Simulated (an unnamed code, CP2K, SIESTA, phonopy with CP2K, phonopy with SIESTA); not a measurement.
**ZrO2 (P4_2/nmc): zone-centre modes from displaced atoms**

Wanted: relaxed cell and Γ modes of ZrO2 (P4_2/nmc), from more than one program.

Calculated with the unnamed code; DFT LDA, scalar-relativistic, plane waves, PAW (first level).

## (1) Starting point

Symmetry: P4_2/nmc, No. 137, tetragonal system. The conventional cell has a = 3.596 Å, b = 3.596 Å, c = 5.177 Å, α = 90.00°, β = 90.00°, γ = 90.00°. Nearest to Zr lie 8 O at 2.08 to 2.37 Å. Nearest to O lie 4 Zr at 2.08 to 2.37 Å. Farther neighbours and most contacts between anions are not listed.

## (2) A first look

A cheap run with smearing and empty bands tells whether the crystal has a gap, which sets the smearing width and the k meshes later on.

File input.yaml:

```yaml
crystal:
  lattice:
    - [3.5961, 0.0, 0.0]
    - [0.0, 3.5961, 0.0]
    - [0.0, 0.0, 5.177]
  atoms:
    - { symbol: Zr, position: [0.0, 0.0, 0.0] }
    - { symbol: Zr, position: [0.5, 0.5, 0.5] }
    - { symbol: O, position: [0.0, 0.5, 0.203] }
    - { symbol: O, position: [0.0, 0.5, 0.703] }
    - { symbol: O, position: [0.5, 0.0, 0.297] }
    - { symbol: O, position: [0.5, 0.0, 0.797] }
kpoints:
  mp_grid: { grid: [6, 6, 4] }
hamiltonian:
  xc: lda
scf:
  occupations: { method: gaussian, width: 0.1 }
output:
  forces: true
  stress: true
  eigenvalues: true
```

Run with:

```bash
$ dft run input.yaml --threads 4 --pin off --max-ram 9216MiB --backend cpu --events-out ev --progress --plain --runs-dir out
```

Numbers of over 12 decimals in the logs are rounded to 6 here.

Output:

```text
Engine: dft, x86_64-unknown-linux-gnu
Pseudopotentials: kind: paw
Pseudopotential: Zr, paw, valence charge 12, recommended cutoff 420 eV (normal), Zr.paw
Pseudopotential: O, paw, valence charge 6, recommended cutoff 420 eV (normal), O.paw
Functional definition: SPW92
  exchange = slater_x
  correlation = pw_c
Crystal: 6 atoms, lattice volume = 66.949 Å³
Basis set: ecut = 420 eV, 1297 PW (Γ)
Bands: 30, of which v1, the nominal top of the filled ones, is band 24 counted from 1 (23 counted from 0)
Symmetry: 16 space group operations
Space group: P42/nmc (ITA 137), of the structure as read, at distance tolerance 4.1e-5 Å
k-points: 30 of 144
Non-local potential: Zr, projectors of the file, l = 0: 3, l = 1: 2, l = 2: 2, l = 3: 2
Non-local potential: O, projectors of the file, l = 0: 2, l = 1: 2, l = 2: 1
PAW form: soft (Blöchl's): semilocal exchange-correlation on the pseudo side does not see the compensation charge
[...]
--- Forces (eV/Å), atoms counted from 1 ---
  atom   1  Zr     0.00000000     0.00000000     0.00000000
  atom   2  Zr     0.00000000     0.00000000     0.00000000
  atom   3  O      0.00000000     0.00000000    -0.07894391
  atom   4  O      0.00000000     0.00000000    -0.07894391
  atom   5  O      0.00000000     0.00000000     0.07894391
  atom   6  O      0.00000000     0.00000000     0.07894391
  max |Σ_I F_I| component: 1.39e-17 eV/Å
--- Stress (GPa, compression-positive) ---
       -7.867486       0.000000       0.000000
        0.000000      -7.867486       0.000000
        0.000000       0.000000      -6.875928
  P = ⅓ Tr σ = -7.5370 GPa (-75.370 kbar)
--- Band table (eV; the first three rows and the last of 30) ---
  k-point 0: bands = [... 20 lower, 10.3863, 10.8253, 10.8253, 10.8367, 14.8608, 15.3487, 15.9922, 16.1477]
  k-point 1: bands = [... 20 lower, 10.1364, 10.1364, 10.8706, 10.8706, 15.0214, 15.5910, 15.9245, 16.0642]
  k-point 2: bands = [... 20 lower, 10.4563, 10.4563, 10.9163, 10.9163, 15.4426, 15.4426, 16.0118, 16.0118]
  k-point 29: bands = [... 20 lower, 9.5595, 9.5595, 10.9119, 10.9119, 16.0454, 16.0454, 16.4404, 16.4404]
[key lines of the parts left out:]
SCF converged after 6 iterations
Free energy (F): -10387.137315 eV
Fermi energy:    12.901759 eV
```

Run time: 1.7 s. Hardware: 4 threads of Intel Xeon Platinum 8488C (Sapphire Rapids), shared host; peak memory 0.42 GiB.

Numbers from this step:

```
pressure          : -7.537 GPa
gap on the k-mesh : 3.922 eV
volume per atom   : 11.16 Å³
```

A gap of 3.9 eV opens on this mesh, so the crystal is taken as an insulator; the start stands at -7.5 GPa.

## (3) Relaxing the cell and atoms

Harmonic phonons need atoms free of forces, and the cell at zero pressure is wanted, so the reference level first brings cell and atoms to rest.

Edit input.yaml of step 2 so:

```diff
@@ -17,3 +17,3 @@
 scf:
-  occupations: { method: gaussian, width: 0.1 }
+  occupations: { method: gaussian, width: 0.02 }
 output:
@@ -22 +22,6 @@
   eigenvalues: true
+relax:
+  adjacent_minimum: "off"
+  f_tol: 0.005
+  max_steps: 80
+  cell: { stress_tol: 0.05 }
```

Output:

```text
[...]
Crystal: 6 atoms, lattice volume = 66.949 Å³
Basis set: ecut = 420 eV, 1297 PW (Γ)
Bands: 30, of which v1, the nominal top of the filled ones, is band 24 counted from 1 (23 counted from 0)
Symmetry: 16 space group operations
[...]
k-points: 30 of 144
[...]
SCF iter   1: F=—  HF=-10387.185897 eV  |F-HF|=—  |Δ(HF+E_count)|=         —  Δρ=1.84e-2  dr2=2.00e-1  ethr=1.77e-3  ⟨swp⟩=5.8  Hψ=3736  notcnv=0
[...]
SCF iter   6: F=-10387.137315 eV  HF=-10387.137315 eV  |F-HF|=1.23e-8  |Δ(HF+E_count)|=   8.66e-8  Δρ=7.06e-6  dr2=2.77e-8  ethr=2.08e-10  ⟨swp⟩=7.0  Hψ=4106  notcnv=0
SCF 1 converged in 6 iterations: F = -10387.137315 eV  dr2 = 2.77e-8
[...]
relax step   1: F+E_penalty+E_count = -10387.13731496 eV  Δ(F+E_penalty+E_count) = +0.000e0 eV  max|allowed force component| = 7.894e-2 eV/Å  Δτ_max = 0.0000 Å  P = -7.537 GPa  Ω = 66.949 Å³  (6 SCF iters, dr2 threshold 1.00e-7 eV, accepted)
[...]
relax step   2: F+E_penalty+E_count = -10387.19905732 eV  Δ(F+E_penalty+E_count) = -6.174e-2 eV  max|allowed force component| = 6.078e-2 eV/Å  Δτ_max = 0.0098 Å  P = +2.129 GPa  Ω = 64.391 Å³  energy of the carried Pulay correction = +1.650e-2 eV  (6 SCF iters, dr2 threshold 6.00e-7 eV, accepted)
[...]
relax step   4: F+E_penalty+E_count = -10387.18361636 eV  Δ(F+E_penalty+E_count) = +1.557e-2 eV  max|allowed force component| = 1.577e-1 eV/Å  Δτ_max = 0.0660 Å  P = -1.276 GPa  Ω = 64.557 Å³  energy of the carried Pulay correction = +1.541e-2 eV  (6 SCF iters, dr2 threshold 2.50e-7 eV, rejected (line search))
[...]
relax step   6: F+E_penalty+E_count = -10387.20051762 eV  Δ(F+E_penalty+E_count) = +9.493e-5 eV  max|allowed force component| = 5.901e-4 eV/Å  Δτ_max = 0.0038 Å  P = -0.000 GPa  Ω = 64.778 Å³  energy of the carried Pulay correction = +1.396e-2 eV  (5 SCF iters, dr2 threshold 2.42e-8 eV, accepted)
[...]
relax step   8: F+E_penalty+E_count = -10387.18944371 eV  Δ(F+E_penalty+E_count) = -7.029e-4 eV  max|allowed force component| = 1.925e-4 eV/Å  Δτ_max = 0.0020 Å  P = -0.008 GPa  Ω = 64.685 Å³  energy of the carried Pulay correction = +6.076e-4 eV  (4 SCF iters, dr2 threshold 2.48e-7 eV, accepted)
[...]
relax step   9: F+E_penalty+E_count = -10387.18889735 eV  Δ(F+E_penalty+E_count) = +5.464e-4 eV  max|allowed force component| = 2.780e-4 eV/Å  Δτ_max = 0.0000 Å  P = -0.016 GPa  Ω = 64.685 Å³  stress off target by 2.11e-2 GPa  SCF on the basis re-selected at this cell (its energy is not comparable with the rows above)  (5 SCF iters)
[...]
SCF converged after 5 iterations
Free energy (F): -10387.188897 eV
[...]
Internal energy: -10387.188897 eV  (E = F + TS)
E sigma→0 (E₀):  -10387.188897 eV
Fermi energy:    13.514946 eV
[...]
--- Forces (eV/Å), atoms counted from 1 ---
  atom   1  Zr     0.00000000     0.00000000     0.00000000
  atom   2  Zr     0.00000000     0.00000000     0.00000000
  atom   3  O      0.00000000     0.00000000     0.00027804
  atom   4  O      0.00000000     0.00000000     0.00027804
  atom   5  O      0.00000000     0.00000000    -0.00027804
  atom   6  O      0.00000000     0.00000000    -0.00027804
  max |Σ_I F_I| component: 2.08e-17 eV/Å
--- Stress (GPa, compression-positive) ---
       -0.014045       0.000000       0.000000
        0.000000      -0.014045       0.000000
        0.000000       0.000000      -0.021130
  P = ⅓ Tr σ = -0.0164 GPa (-0.164 kbar)
--- Band table (eV; the first three rows and the last of 30) ---
  k-point 0: bands = [... 20 lower, 11.0504, 11.3883, 11.3883, 11.4064, 15.5037, 16.0031, 16.5314, 16.8853, ... 2 higher]
  k-point 1: bands = [... 20 lower, 10.7518, 10.7518, 11.4379, 11.4379, 15.6746, 16.2547, 16.6433, 16.6680, ... 2 higher]
  k-point 2: bands = [... 20 lower, 11.0960, 11.0960, 11.4838, 11.4838, 16.1245, 16.1245, 16.6752, 16.6752, ... 2 higher]
  k-point 29: bands = [... 20 lower, 10.1673, 10.1673, 11.5262, 11.5262, 16.7761, 16.7761, 17.0725, 17.0725, ... 2 higher]
--- Relaxed structure (7 steps of the walk, 6 accepted, 2 SCFs on fresh bases) ---
  F+E_penalty+E_count = -10387.18889735 eV   max|allowed force component| = 2.780e-4 eV/Å   (the final SCF, on the basis selected at the relaxed cell)
  cell:  # Å, volume = 64.6852 Å³
    - [3.557474, 0, 0.0]
    - [0, 3.557474, 0.0]
    - [0.0, 0.0, 5.111187]
  atoms:
    - { symbol: Zr, position: [0, 0, -1.116942551012045e-19] }
    - { symbol: Zr, position: [0.500000, 0.500000, 0.500000] }
    - { symbol: O, position: [0, 0.500000, 0.207076] }
    - { symbol: O, position: [0, 0.500000, 0.707076] }
    - { symbol: O, position: [0.500000, 0, 0.292924] }
    - { symbol: O, position: [0.500000, 0, 0.792924] }
```

Run time: 6.4 s. Hardware: 4 threads; peak memory 0.44 GiB.

The steps of the relaxation:

| step | energy less that of the first step (eV) | largest force component (eV/Å) | pressure (GPa) | volume (Å³) |
| --- | --- | --- | --- | --- |
| 1 | 0.0000 | 0.0789 | -7.54 | 66.95 |
| 2 | -0.0617 | 0.0608 | 2.13 | 64.39 |
| 3 | -0.0619 | 0.0344 | 0.01 | 64.88 |
| 4 | -0.0463 | 0.1577 | -1.28 | 64.56 |
| 5 | -0.0633 | 0.0119 | -0.06 | 64.75 |
| 6 | -0.0632 | 0.0006 | 0.00 | 64.78 |
| 7* | -0.0514 | 0.0009 | -0.30 | 64.78 |
| 8 | -0.0521 | 0.0002 | -0.01 | 64.69 |
| 9* | -0.0516 | 0.0003 | -0.02 | 64.69 |

Relaxation steps marked * repeat the geometry before them on a plane-wave basis chosen anew for their cell, so energy and pressure can jump there. Relaxation step 4 was tried and not accepted.

The run keeps the 16 symmetry operations that it works with, so distortions that break them were not tested.

| conventional cell, symmetrised | before | after | change |
| --- | --- | --- | --- |
| a (Å) | 3.596 | 3.557 | -1.1 % |
| b (Å) | 3.596 | 3.557 | -1.1 % |
| c (Å) | 5.177 | 5.111 | -1.3 % |
| volume (Å³/atom) | 11.16 | 10.78 | -3.4 % |

The atoms that moved most (Å, as changes of fractional coordinates times the final cell):

| atom | dx | dy | dz | length |
| --- | --- | --- | --- | --- |
| O6 | 0.000 | 0.000 | -0.021 | 0.021 |
| O5 | 0.000 | 0.000 | -0.021 | 0.021 |
| O3 | 0.000 | 0.000 | 0.021 | 0.021 |
| O4 | 0.000 | 0.000 | 0.021 | 0.021 |

Final coordinates:

```cif
data_structure
_symmetry_space_group_name_H-M 'P 1'
_symmetry_Int_Tables_number 1
_cell_length_a 3.5575
_cell_length_b 3.5575
_cell_length_c 5.1112
_cell_angle_alpha 90.000
_cell_angle_beta 90.000
_cell_angle_gamma 90.000
_cell_volume 64.69
loop_
_atom_site_label
_atom_site_type_symbol
_atom_site_fract_x
_atom_site_fract_y
_atom_site_fract_z
_atom_site_occupancy
Zr1 Zr 0.00000 0.00000 0.00000 1
Zr2 Zr 0.50000 0.50000 0.50000 1
O3 O 0.00000 0.50000 0.20708 1
O4 O 0.00000 0.50000 0.70708 1
O5 O 0.50000 0.00000 0.29292 1
O6 O 0.50000 0.00000 0.79292 1
```

Numbers from this step:

```yaml
pressure: -0.01641 GPa
gap_on_the_k_mesh: 3.978 eV
volume_per_atom: 10.78 Å³
```

## (4) Tight relaxation

Linear response wants forces and stress near zero, so the relaxation is tightened. Mesh or smearing change with it, which can move the cell a little.

File input.yaml:

```yaml
crystal:
  lattice:
    - [3.5574738025, 0.0, 0.0]
    - [0.0, 3.5574738025, 0.0]
    - [0.0, 0.0, 5.1111872705]
  atoms:
    - { symbol: Zr, position: [0.0, 0.0, 0.0] }
    - { symbol: Zr, position: [0.5, 0.5, 0.5] }
    - { symbol: O, position: [0.0, 0.5, 0.2070761604] }
    - { symbol: O, position: [0.0, 0.5, 0.7070761604] }
    - { symbol: O, position: [0.5, 0.0, 0.2929238396] }
    - { symbol: O, position: [0.5, 0.0, 0.7929238396] }
kpoints:
  mp_grid: { grid: [6, 6, 4] }
hamiltonian:
  xc: lda
scf:
  occupations: { method: fixed }
output:
  forces: true
  stress: true
  eigenvalues: true
relax:
  adjacent_minimum: "off"
  f_tol: 0.001
  max_steps: 60
  cell: { stress_tol: 0.01 }
```

Output:

```text
[...]
Crystal: 6 atoms, lattice volume = 64.685 Å³
Basis set: ecut = 420 eV, 1253 PW (Γ)
Bands: 30, of which v1, the nominal top of the filled ones, is band 24 counted from 1 (23 counted from 0)
Symmetry: 16 space group operations
[...]
k-points: 30 of 144
[...]
SCF iter   1: F=—  HF=-10387.235398 eV  |F-HF|=—  |Δ(HF+E_count)|=         —  Δρ=1.83e-2  dr2=1.87e-1  ethr=1.77e-3  ⟨swp⟩=4.2  Hψ=3342  notcnv=0  defer=67
[...]
SCF iter   6: F=-10387.188897 eV  HF=-10387.188897 eV  |F-HF|=1.16e-8  |Δ(HF+E_count)|=   7.09e-8  Δρ=6.56e-6  dr2=2.39e-8  ethr=2.08e-10  ⟨swp⟩=9.8  Hψ=4300  notcnv=0
SCF 1 converged in 6 iterations: F = -10387.188897 eV  dr2 = 2.39e-8
[...]
relax step   1: F+E_penalty+E_count = -10387.18889735 eV  Δ(F+E_penalty+E_count) = +0.000e0 eV  max|allowed force component| = 2.679e-4 eV/Å  Δτ_max = 0.0000 Å  P = -0.016 GPa  Ω = 64.685 Å³  (6 SCF iters, dr2 threshold 1.00e-7 eV, accepted)
[...]
relax step   2: F+E_penalty+E_count = -10387.18893334 eV  Δ(F+E_penalty+E_count) = -3.598e-5 eV  max|allowed force component| = 6.343e-4 eV/Å  Δτ_max = 0.0000 Å  P = +0.004 GPa  Ω = 64.680 Å³  energy of the carried Pulay correction = +3.571e-5 eV  (4 SCF iters, dr2 threshold 1.12e-9 eV, accepted)
[...]
relax step   3: F+E_penalty+E_count = -10387.18893334 eV  Δ(F+E_penalty+E_count) = -7.276e-12 eV  max|allowed force component| = 6.332e-4 eV/Å  Δτ_max = 0.0000 Å  P = +0.003 GPa  Ω = 64.680 Å³  stress off target by 8.76e-3 GPa  SCF on the basis re-selected at this cell (its energy is not comparable with the rows above)  (4 SCF iters)
basis re-selected at this cell: Δ(F+E_penalty+E_count) = -7.276e-12 eV, ΔP = -0.001 GPa vs the last step (what re-selecting the basis moved, of the pressure what is left beyond the Pulay correction that the steps carried, after the strain that the cell walked since its last selection, with what the two solves' SCF thresholds leave and, on support functions, any second-order correction that the steps lacked; it is no  [...]
SCF converged after 4 iterations
Free energy (F): -10387.188933 eV
[...]
Internal energy: -10387.188933 eV  (E = F + TS)
E sigma→0 (E₀):  -10387.188933 eV
Fermi energy:    11.527477 eV
[...]
--- Forces (eV/Å), atoms counted from 1 ---
  atom   1  Zr    -0.00000000     0.00000000     0.00000000
  atom   2  Zr     0.00000000    -0.00000000     0.00000000
  atom   3  O      0.00000000    -0.00000000     0.00063317
  atom   4  O     -0.00000000     0.00000000     0.00063317
  atom   5  O     -0.00000000     0.00000000    -0.00063317
  atom   6  O      0.00000000    -0.00000000    -0.00063317
  max |Σ_I F_I| component: 7.63e-17 eV/Å
--- Stress (GPa, compression-positive) ---
        0.000592      -0.000000       0.000000
       -0.000000       0.000592      -0.000000
        0.000000      -0.000000       0.008761
  P = ⅓ Tr σ = 0.0033 GPa (0.033 kbar)
--- Band table (eV; the first three rows and the last of 30) ---
  k-point 0: bands = [... 20 lower, 11.0524, 11.3895, 11.3895, 11.4082, 15.5050, 16.0048, 16.5329, 16.8871, ... 2 higher]
  k-point 1: bands = [... 20 lower, 10.7533, 10.7533, 11.4392, 11.4392, 15.6760, 16.2565, 16.6450, 16.6697, ... 2 higher]
  k-point 2: bands = [... 20 lower, 11.0976, 11.0976, 11.4851, 11.4851, 16.1261, 16.1261, 16.6771, 16.6771, ... 2 higher]
  k-point 29: bands = [... 20 lower, 10.1685, 10.1685, 11.5275, 11.5275, 16.7776, 16.7776, 17.0743, 17.0743, ... 2 higher]
--- Relaxed structure (2 steps of the walk, 2 accepted, 1 SCFs on fresh bases) ---
[...]
cell:  # Å, volume = 64.6798 Å³
    - [3.557433, 0, 0]
    - [0, 3.557433, 0]
    - [0, 0, 5.110873]
  atoms:
    - { symbol: Zr, position: [0, 0, 0] }
    - { symbol: Zr, position: [0.5, 0.5, 0.5] }
    - { symbol: O, position: [0, 0.5, 0.207084] }
    - { symbol: O, position: [0, 0.5, 0.707084] }
    - { symbol: O, position: [0.5, 0, 0.292916] }
    - { symbol: O, position: [0.5, 0, 0.792916] }
```

Wall time 2.1 s (4 threads); peak memory 0.42 GiB; 7.3 s of CPU time.

Little changed from the start: no atom moved by 0.005 Å and no cell edge by 0.1 %.

Numbers from this step:

| Property | Result |
| --- | --- |
| pressure | 0.003315 GPa |

The pressure is down to 0.003 GPa, small enough for phonons.

(Continued in part 2 of 4.)

[Host names and launcher messages were left out of these logs when they were recorded.]

[Logs are printed without paths, hosts, clocks, repeated set-up lines and the standing remarks that a program may print on its own settings, such as how far it seeks lower states.]

[Hosts, paths, dates, database ids (printed as entryN), source tags and the programs' standing remarks are cut or masked in the printed files.]
